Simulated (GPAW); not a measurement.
# A GW run on CaS (Oldhamite) in GPAW, with inputs changed

Aim: change inputs of a GW run on CaS (Oldhamite) and see what moves.

Calculated with GPAW 26.7.0; LDA and many-body steps on it, plane waves.

The database entry behind the starting cell differs from later determinations by our own check (0.1 to 0.3 % short, probably kX units), so it need not match the best structure at ambient conditions.

**1. The structure**

The structure is cubic, space group Fm-3m (No. 225). Conventional cell: a = 5.686 Å, b = 5.686 Å, c = 5.686 Å, α = 90.00°, β = 90.00°, γ = 90.00°. Ca has 6 S at 2.84 Å nearest. S has 6 Ca at 2.84 Å nearest. Farther neighbours and most contacts between anions are not listed.

Coordinates:

```xyz
2
Lattice="0.0000 2.8430 2.8430 2.8430 0.0000 2.8430 2.8430 2.8430 0.0000" Properties=species:S:1:pos:R:3 pbc="T T T"
Ca    0.0000    0.0000    0.0000
S     2.8430    2.8430    2.8430
```

The cell and positions come from the Crystallography Open Database and are kept as given unless a step says otherwise.

**2. Base**

This step: GPAW 26.7.0; G0W0 on LDA, plane waves, PAW.

G0W0 replaces the xc potential by the self-energy, built once from these orbitals. Only a window of levels is corrected, while the sums run over the empty bands that the input names.

File run.py:

```python
import json
import numpy as np
from gpaw.mpi import world
from gpaw.response.g0w0 import G0W0

gw = G0W0('full.gpw',
    filename='gw',
    kpts=[0, 5],
    bands=(6, 10),
    ecut=75,
    nbands=67,
    integrate_gamma='WS',
    ppa=True)
gw.calculate()
res = {mode: {k: v for k, v in r.items() if k != 'sigma_eskwn'}
       for mode, r in gw.all_results.items()}

if world.rank == 0:
    with open('result.json', 'w') as f:
        json.dump(res, f, default=lambda x: x.tolist())
```

Started as:

```sh
mpirun -n 4 gpaw python run.py
```

Numbers of over 12 decimals in the logs are rounded to 6 here.

Log:

```text
Using integrator: PointIntegrator
FrequencyGridDescriptor(from 0.000+0.000j to 0.000+27.211j eV, 2 points)
Nonperiodic BCs:  [False False False]
Using integrator: PointIntegrator
FrequencyGridDescriptor(from 0.000+0.000j to 0.000+27.211j eV, 2 points)
Nonperiodic BCs:  [False False False]
  ___  _ _ _
 |   || | | |
 | | || | | |
 |__ ||_____|
 |___|

BZ k-points: Symmetries present (total): 48

  [... matrices ...]
64 k-points: 4 x 4 x 4 Monkhorst-Pack grid + [1/8,1/8,1/8]
8 k-points in the irreducible part of the Brillouin zone
       k-points in crystal coordinates                weights
   0:     0.00000000    0.00000000    0.00000000          1/64
   1:     0.25000000    0.25000000    0.00000000          6/64
   2:     0.25000000    0.25000000    0.25000000          8/64
   3:     0.50000000    0.25000000   -0.25000000          6/64
   4:     0.50000000    0.25000000    0.25000000         12/64
   5:     0.50000000    0.50000000    0.00000000          3/64
   6:     0.50000000    0.50000000    0.25000000         24/64
   7:     0.50000000    0.50000000    0.50000000          4/64

Distributing spins, k-points and bands (1 x 2 x 4) over 4 processes
Number of blocks: 1

Quasi particle states:
k-points (IBZ indices): [0, 5]
Band range: (6, 10)
  [... matrices ...]
Computational parameters:
Plane wave cut-off: 75 eV
Number of bands: 67
Coulomb cutoff: None
Broadening: 0.1 eV

fxc modes: GW
Kernel: RPA
Using Godby-Needs plasmon-pole approximation:
  Fitting energy: i*E0, E0 = 1.000 Hartree
Summing all q:

Calculating screened Coulomb potential
No Coulomb truncation
FrequencyGridDescriptor(from 0.000+0.000j to 0.000+27.211j eV, 2 points)
Removing empty qpoint cache files...

Calculating chi0 body with:
    Ground state adapter containing:
    Number of spins: 1
    Number of kpoints: 64
    Number of irreducible kpoints: 8
    Number of completely occupied states: 8
    Number of partially occupied states: 8
    Occupied states memory: 0.9765625 M / cpu

    Linear response parametrization:
    q_c: [0.0, 0.0, 0.0]
    Number of frequency points: 2
    Planewave cutoff: 75.0
    Number of bands: 67
    Number of planewaves: 65
    Broadening (eta): 1e-06
    comm.size: 4
    kncomm.size: 4
    blockcomm.size: 1

    Memory estimate of potentially large arrays:
        chi0_wGG: 0.128937 M / cpu
Integrating chi0 body.

Symmetries of q_c:
    Direct symmetries (Uq -> q): 48
    Indirect symmetries (TUq -> q): 0
In total 48 allowed symmetries.

  [... matrices ...]
8 groups of equivalent kpoints. 87.5% reduction.

Integral kind: response function
Integrating chi0 head and wings.

Symmetries of q_c:
    Direct symmetries (Uq -> q): 48
    Indirect symmetries (TUq -> q): 0
In total 48 allowed symmetries.

  [... matrices ...]
8 groups of equivalent kpoints. 87.5% reduction.

Integral kind: response function wings

Calculating chi0 body with:
    Ground state adapter containing:
    Number of spins: 1
    Number of kpoints: 64
    Number of irreducible kpoints: 8
    Number of completely occupied states: 8
    Number of partially occupied states: 8
    Occupied states memory: 0.9765625 M / cpu

    Linear response parametrization:
[... the further q-points ...]

Results:
f:      Occupation numbers
eps:     KS-eigenvalues [eV]
vxc:     KS vxc [eV]
exx:     Exact exchange [eV]
sigma:   Self-energies [eV]
dsigma:  Self-energy derivatives
Z:       Renormalization factors
qp:      QP-energies [eV]

k-point 0 (0): (0.000, 0.000, 0.000)                GW
band       f     eps     vxc     exx   sigma  dsigma       Z      qp
                                                                   GW
   6   1.000   4.006 -15.356 -18.073   2.063  -0.267   0.789   3.490
   7   1.000   4.006 -15.356 -18.073   2.063  -0.267   0.789   3.490
   8   0.000   7.909 -11.714  -6.876  -3.847  -0.216   0.822   8.723
   9   0.000   7.982 -13.344  -6.754  -4.295  -0.227   0.815   9.851

k-point 1 (5): (0.500, 0.500, 0.000)                GW
band       f     eps     vxc     exx   sigma  dsigma       Z      qp
                                                                   GW
   6   1.000   3.179 -14.695 -17.791   2.283  -0.273   0.786   2.542
   7   1.000   3.179 -14.695 -17.791   2.283  -0.273   0.786   2.541
   8   0.000   6.170 -11.115  -5.825  -3.725  -0.216   0.822   7.457
   9   0.000   9.458 -16.464  -8.969  -4.394  -0.232   0.811  11.975
```

The job ended after 7.8 s (4 MPI ranks of Arm Neoverse V2, shared host; peak memory 0.96 GiB).

This step gave:

- G0W0 gap on the points computed: 3.967 eV
- least direct G0W0 gap on the computed points: 4.915 eV
- Z at the valence top: 0.7890
- Z at the conduction bottom: 0.8223
- starting gap on the mesh: 2.164 eV
- k of the valence top: 0, 0, 0
- k of the conduction bottom: 0.5, 0.5, 0

The gap on the mesh goes from 2.16 eV to 3.97 eV, a correction of +1.80 eV.

**3. Correction for sheets without truncation**

run.py, as its differences from that of step 2:

```diff
@@ -9,6 +9,7 @@
     bands=(6, 10),
-    ecut=75,
-    nbands=67,
-    integrate_gamma='WS',
-    ppa=True)
+    ecut=100,
+    nbands=104,
+    integrate_gamma='sphere',
+    ppa=True,
+    q0_correction=True)
 gw.calculate()
```

Started as:

```sh
mpirun -n 4 gpaw python run.py
```

Log:

```text
Using integrator: PointIntegrator
FrequencyGridDescriptor(from 0.000+0.000j to 0.000+27.211j eV, 2 points)
Nonperiodic BCs:  [False False False]
Using integrator: PointIntegrator
FrequencyGridDescriptor(from 0.000+0.000j to 0.000+27.211j eV, 2 points)
Nonperiodic BCs:  [False False False]

--- the script ended with ---
AssertionError
```

Elapsed: 12 s, on 4 MPI ranks; peak memory 0.54 GiB.

The run stopped with an error after 12 s.

The fault put into this input: correction for sheets without truncation.

**4. Side by side**

Times are wall times on 4 MPI ranks of Arm Neoverse V2, shared host, good to a factor of about two.

| run | mesh | bands | screening cutoff (eV) | DFT gap (eV) | gap on the mesh (eV) | direct (eV) | time |
| --- | --- | --- | --- | --- | --- | --- | --- |
| base | 4×4×4 | 67 | 75 | 2.164 | 3.967 | 4.915 | 7.8 s |

**5. Outcome**

| Quantity | Value |
| --- | --- |
| base | 3.967 eV |
| known limits | not at the basis limit; coarse k mesh |

What this shows: Bands and cutoff are finite, so the gap is not at the basis limit. The miss can reach some tenths of an eV and take either sign; the mesh is an error of its own. These stock PAW sets were not made for GW. In the G0W0 run levels were corrected at 2 k points alone, so a gap called «on the mesh» is the least over those, and an edge elsewhere would be missed. The 4×4×4 mesh is coarse for this cell, which bears on the long-range parts of exchange and screening.

[Paths, hosts, dates, memory and timing lines, banners, echoed tables and standing remarks are left out of the program output.]

[Logs are printed without paths, hosts, clocks, repeated set-up lines and the standing remarks that a program may print on its own settings, such as how far it seeks lower states.]

[Runs of the session that timed out or met a known fault of the program may be left out.]

[Hosts, paths, dates, database ids (printed as entryN), source tags and the programs' standing remarks are cut or masked in the printed files.]
